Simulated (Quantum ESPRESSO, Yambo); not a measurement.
# PbI2 (P-3m1): G0W0 with Yambo, start to end, part 2 of 3

Aim: the G0W0 gap of PbI2 (P-3m1) on PBE, step by step.

Quantum ESPRESSO 7.5 and Yambo 5.3.0; PBE and many-body steps on it, plane waves. Known limits of the many-body steps: not at the basis limit; no spin-orbit coupling; coarse k mesh.

So far. Step 2 (Ground state): The gap is direct, at (0.000, 0.000, -0.500). Step 3 (Bands along the symmetry lines): The gap is 2.224 eV, as in the run before at this level.

## (4) Empty states on the mesh, 3×3×2 mesh, 220 bands

Level of this step: DFT, PBE, plane waves, norm-conserving pseudopotentials (Quantum ESPRESSO).

The sums over transitions need many empty states on a uniform mesh; this step solves for them.

pw.in

```
&control
  calculation = 'nscf'
  prefix = 'x'
  outdir = 'o'
  pseudo_dir = 'pseudo'
/
&system
  ibrav = 0
  nat = 3
  ntyp = 2
  ecutwfc = 76.0
  nbnd = 220
  force_symmorphic = .true.
/
&electrons
  conv_thr = 1e-9
  electron_maxstep = 80
  diago_full_acc = .true.
  diago_thr_init = 5e-6
/
ATOMIC_SPECIES
  Pb 207.2 Pb.upf
  I 126.9 I.upf
CELL_PARAMETERS angstrom
  4.5550000000 0.0000000000 0.0000000000
  -2.2775000000 3.9447457142 0.0000000000
  0.0000000000 0.0000000000 6.9770000000
ATOMIC_POSITIONS crystal
  Pb 0.0000000000 0.0000000000 0.0000000000
  I 0.3333333333 0.6666666667 0.2650000000
  I 0.6666666667 0.3333333333 0.7350000000
K_POINTS automatic
  3 3 2 0 0 0
```

On the command line:

```sh
> OMP_NUM_THREADS=1 mpirun -n 16 pw.x -nk 4 -in pw.in > pw.out
```

What it wrote:

```text
[banner, memory and clock lines left out]
Program PWSCF v.7.5 starts

     Atomic positions and unit cell read from directory:
     o/x.save/

     Message from routine setup:
     using ibrav=0 with symmetry is DISCOURAGED, use correct ibrav instead

     bravais-lattice index     =            0
     lattice parameter (alat)  =       8.6077  a.u.
     unit-cell volume          =     846.0046 (a.u.)^3
     number of atoms/cell      =            3
     number of atomic types    =            2
     number of electrons       =        72.00
     number of Kohn-Sham states=          220
     kinetic-energy cutoff     =      76.0000  Ry
     charge density cutoff     =     304.0000  Ry
     Exchange-correlation= PBE
                           (   1   4   3   4   0   0   0)

     celldm(1)=   8.607702  celldm(2)=   0.000000  celldm(3)=   0.000000
     celldm(4)=   0.000000  celldm(5)=   0.000000  celldm(6)=   0.000000

     crystal axes: (cart. coord. in units of alat)
               a(1) = (   1.000000   0.000000   0.000000 )
               a(2) = (  -0.500000   0.866025   0.000000 )
               a(3) = (   0.000000   0.000000   1.531723 )

     reciprocal axes: (cart. coord. in units 2 pi/alat)
               b(1) = (  1.000000  0.577350 -0.000000 )
               b(2) = (  0.000000  1.154701  0.000000 )
               b(3) = (  0.000000 -0.000000  0.652859 )
     Pseudo is Norm-conserving + core correction, Zval = 22.0
     Generated using ONCVPSP code by D. R. Hamann
     Using radial grid of 1692 points,  7 beta functions with:
     Pseudo is Norm-conserving + core correction, Zval = 25.0
     Generated using ONCVPSP code by D. R. Hamann
     Using radial grid of 1188 points,  8 beta functions with:
     Pb               22.00   207.20000     Pb( 1.00)
     I                25.00   126.90000     I ( 1.00)

     12 Sym. Ops., with inversion, found

   Cartesian axes

     site n.     atom                  positions (alat units)
         1        Pb     tau(   1) = (   0.0000000   0.0000000   0.0000000  )
         2        I      tau(   2) = (  -0.0000000   0.5773503   0.4059067  )
         3        I      tau(   3) = (   0.5000000   0.2886751   1.1258167  )

     number of k points=     6
                       cart. coord. in units 2pi/alat
        k(    1) = (   0.0000000   0.0000000   0.0000000), wk =   0.1111111
        k(    2) = (   0.0000000   0.0000000  -0.3264297), wk =   0.1111111
        k(    3) = (   0.0000000   0.3849002   0.0000000), wk =   0.6666667
        k(    4) = (   0.0000000   0.3849002  -0.3264297), wk =   0.6666667
        k(    5) = (   0.3333333   0.5773503   0.0000000), wk =   0.2222222
        k(    6) = (   0.3333333   0.5773503  -0.3264297), wk =   0.2222222

     Dense  grid:    75703 G-vectors     FFT dimensions: (  48,  48,  75)

     The potential is recalculated from file :
     o/x.save/charge-density

     Starting wfcs are   39 randomized atomic wfcs +  181 random wfcs

     Band Structure Calculation

     End of band structure calculation

          k = 0.0000 0.0000 0.0000 (  9463 PWs)   bands (ev):

  -168.0786-168.0785-132.5121-114.9381-114.9380-114.9363-114.9363-114.9362
  -114.9362 -74.2017 -74.1993 -74.1993 -37.3416 -37.3416 -37.3338 -37.3299
   -37.3299 -37.3241 -37.3241 -37.3240 -37.3240 -37.3223  -9.6075  -9.6075
    -9.5930  -9.5851  -9.5851  -5.7207  -4.9765  -0.3858   5.3592   5.4891
[...]
[... 16 further rows ...]
[...]
73.9217  73.9217  74.4956  74.5319

          k = 0.0000 0.0000-0.3264 (  9468 PWs)   bands (ev):

  -168.0786-168.0785-132.5121-114.9381-114.9380-114.9363-114.9363-114.9362
[...]
[... 16 further rows ...]
[...]
73.9301  73.9301  74.7480  74.7687

          k = 0.0000 0.3849 0.0000 (  9457 PWs)   bands (ev):

  -168.0785-168.0785-132.5121-114.9381-114.9380-114.9363-114.9362-114.9362
[...]
29.2808  29.4174  29.4352  29.9877  30.5339  30.7154  30.8753  31.9402
     [... 16 further rows ...]
    71.6151  71.6976  71.8614  72.1528  72.6627  72.7501  72.8052  72.9592
    73.4073  73.6173  74.0528  74.2945

          k = 0.0000 0.3849-0.3264 (  9472 PWs)   bands (ev):

     [... further k-points ...]

     highest occupied, lowest unoccupied level (ev):     6.5136    8.7378

     XML data file, pseudopotentials, collected wavefunctions
```

Elapsed: 19 s, on 16 MPI ranks of Arm Neoverse V2, shared host; peak memory 1.6 GiB.

This step gave:

```yaml
gap: 2.224 eV
k_of_the_valence_top: 0, 0, -0.5
k_of_the_conduction_bottom: 0, 0, -0.5
least_direct_gap: 2.224 eV
k_points_computed: 6
lowest_point_of_the_top_converged_band_above_the_valence_top: 67.0337 eV
```

On this mesh the gap is 2.224 eV.

## (5) Conversion and set-up

This step: Yambo 5.3.0; conversion and set-up on PBE, plane waves, norm-conserving pseudopotentials.

The states are converted to the many-body program's format and the q mesh is built.

On the command line:

```sh
> (cd o/x.save; p2y > p2y.log; mv SAVE ../..); yambo > setup.log
```

What it wrote:

```text
 Yambo, version 5.3.0

 [02] CORE Variables Setup
 =========================

  [02.01] Unit cells
  ==================

  Cell kind             :  HCP
  Atoms in the cell     :  Pb  I
  number of Pb atoms    :  1
  number of I  atoms    :  2

  List of atomic masses
  Mass of Pb    :  207.2000
  Mass of I     :  126.9000

  List of atomic coordinates    : [cc]
  Pb1       :  0.000000  0.000000  0.000000  order 1
  I1       : -0.43039E-09   4.9697       3.4939      order 2
  I2       :  4.303851  2.484830  9.690695  order 3

  Alat factors          :   8.60770   7.45449  13.18462 [a.u.]
  Direct lattice volume :  846.0046 [a.u.]
  Direct lattice vectors:  A[ 1 ]  A[ 2 ]  A[ 3 ]
   A[ 1 ]:  1.000000  0.000000  0.000000  [iru]
   8.607702  0.000000  0.000000  [cc]
   A[ 2 ]: -0.500000  1.000000  0.000000  [iru]
  -4.303851  7.454489  0.000000  [cc]
   A[ 3 ]:  0.000000  0.000000  1.000000  [iru]
    0.00000   0.00000  13.18462  [cc]

  Recip. lattice volume :  0.293202 [a.u.]
  Recip. lattice vectors:  B[ 1 ]  B[ 2 ]  B[ 3 ]
   B[ 1 ]:  1.000000  0.500000  0.000000  [iku]
   0.729949  0.421436 -0.000000  [cc]
   B[ 2 ]:  0.000000  1.000000  0.000000  [iku]
   0.000000  0.842873  0.000000  [cc]
   B[ 3 ]:  0.000000  0.000000  1.000000  [iku]
   0.000000 -0.000000  0.476554  [cc]

  [02.02] Symmetries
  ==================

  Inversion symmetry    : yes
  Spatial inversion     : yes
  Inversion index       :   7
  K-space Time-reversal : no
  Magnetic symmetries   : no
  Group table correct   : yes
  Symmetries units      :  [cc]

   [S  1]:   1.0000       0.0000       0.0000      0.80130E-17   1.0000       0.0000       0.0000       0.0000       1.0000
   [S  2]:   1.0000       0.0000       0.0000      0.80130E-17  -1.0000       0.0000       0.0000       0.0000      -1.0000
   [S  3]: -0.500000  0.866025  0.000000 -0.866025 -0.500000  0.000000  0.000000  0.000000  1.000000
[...]
[S 11]:  0.500000  0.866025  0.000000  0.866025 -0.500000  0.000000  0.000000  0.000000  1.000000
   [S 12]:  0.500000 -0.866025  0.000000 -0.866025 -0.500000  0.000000  0.000000  0.000000  1.000000

  [02.03] Reciprocal space
  ========================

  nG shells         :   3342
  nG charge         :   75703
  nG WFs            :  11281
  nC WFs            :   9492
  G-vecs. in first 80 shells:  [ Number ]
     1    3    9   11   23   35   37   43   55
    67   73   85   97   99  111  123  135  147
   159  183  185  197  221  233  239  251  263
[...]
953   965   977  1001  1013  1037  1049  1073
  ...
  Shell energy in first 80 shells:  [ mHa ]
[...]
6434.65      6574.39      6629.70      6705.44      6749.13      6862.68      6984.91      7101.40      7203.33
    7267.32      7284.82      7456.62      7459.56      7500.31      7573.11      7622.54      7771.09      7913.77
[...]
K_min[ 3 ] :  0.333333 -0.333333  0.000000 [rlu]
  Grid dimensions      :  2  3  3
  K lattice UC volume  :  0.016289 [a.u.]

  IBZ K-points                                      :   6
  BZ  K-points                                      :  18

  K/Q-points units:
  rlu = crystal or reduced units; cc = cartesian coordinates; iku = interal k-units

  K [1]          [rlu]:  0.000000  0.000000  0.000000
         WF components:   9463
  K [2]          [rlu]:  0.000000  0.000000 -0.500000
         WF components:   9468
  K [3]          [rlu]:  0.000000  0.333333  0.000000
         WF components:   9457
  K [4]          [rlu]:  0.000000  0.333333 -0.500000
         WF components:   9472
  K [5]          [rlu]:  0.333333  0.333333  0.000000
         WF components:   9492
  K [6]          [rlu]:  0.333333  0.333333 -0.500000
         WF components:   9432

  [02.05] Energies & Occupations
  ==============================

  [X] === General ===
  [X] Electronic Temperature                        :  0.000000  0.000000 [eV K]
  [X] Bosonic    Temperature                        :  0.000000  0.000000 [eV K]
  [X] Finite Temperature mode                       : no
  [X] El. density                                   :  0.57432E+24 [cm-3]
  [X] Fermi Level                                   :  6.513593 [eV]

  [X] === Gaps and Widths ===
  [X] Conduction Band Min                           :  2.224238 [eV]
  [X] Valence Band Max                              :  0.000000 [eV]
  [X] Filled Bands                                  :   36
  [X] Empty Bands                                   :   37  220
  [X] Direct Gap                                    :  2.224238 [eV]
  [X] Direct Gap localized at k                     :  2
  [X] Indirect Gap                                  :  2.224238 [eV]
  [X] Indirect Gap between kpts                     :  2  2
  [X] Last valence band width                       :  0.712470 [eV]
  [X] 1st conduction band width                     :  2.091030 [eV]

  E @ K [1]:  [eV]
  -174.5921 -174.5921 -139.0257 -121.4517 -121.4516 -121.4498 -121.4498 -121.4498
[...]
occ @ K [1]
[...]
E @ K [2]:  [eV]
[...]
occ @ K [2]
[...]
E @ K [3]:  [eV]
[...]
occ @ K [3]
[...]
E @ K [4]:  [eV]
[...]
occ @ K [4]
[...]
E @ K [5]:  [eV]
[...]
occ @ K [5]
[...]
E @ K [6]:  [eV]
[...]
occ @ K [6]
[...]
0.000000  0.000000  0.000000  0.000000  0.000000  0.000000  0.000000  0.000000
   0.000000  0.000000  0.000000  0.000000  0.000000  0.000000  0.000000  0.000000

 [03] Transferred momenta grid and indexing
 ==========================================

 IBZ Q-points                                      :   6
 BZ  Q-points                                      :  18

 K/Q-points units:
 rlu = crystal or reduced units; cc = cartesian coordinates; iku = interal k-units

 Q [1]          [rlu]:  0.000000  0.000000  0.000000
 Q [2]          [rlu]:  0.000000  0.000000 -0.500000
 Q [3]          [rlu]:  0.30842E-17  0.33333       0.0000
 Q [4]          [rlu]:  0.30842E-17  0.33333     -0.50000
 Q [5]          [rlu]:  0.333333  0.333333  0.000000
 Q [6]          [rlu]:  0.333333  0.333333 -0.500000

  [03.01] X indexes
  =================

   [03.01.01] Sigma indexes
   ========================

 [06] Game Over & Game summary
```

[end of part 2 of 3]

[Paths, hosts, dates, memory and timing lines, banners, echoed tables and standing remarks are left out of the program output.]

[Logs are printed without paths, hosts, clocks, repeated set-up lines and the standing remarks that a program may print on its own settings, such as how far it seeks lower states.]

[Runs of the session that timed out or met a known fault of the program may be left out.]

[Hosts, paths, dates, database ids (printed as entryN), source tags and the programs' standing remarks are cut or masked in the printed files.]
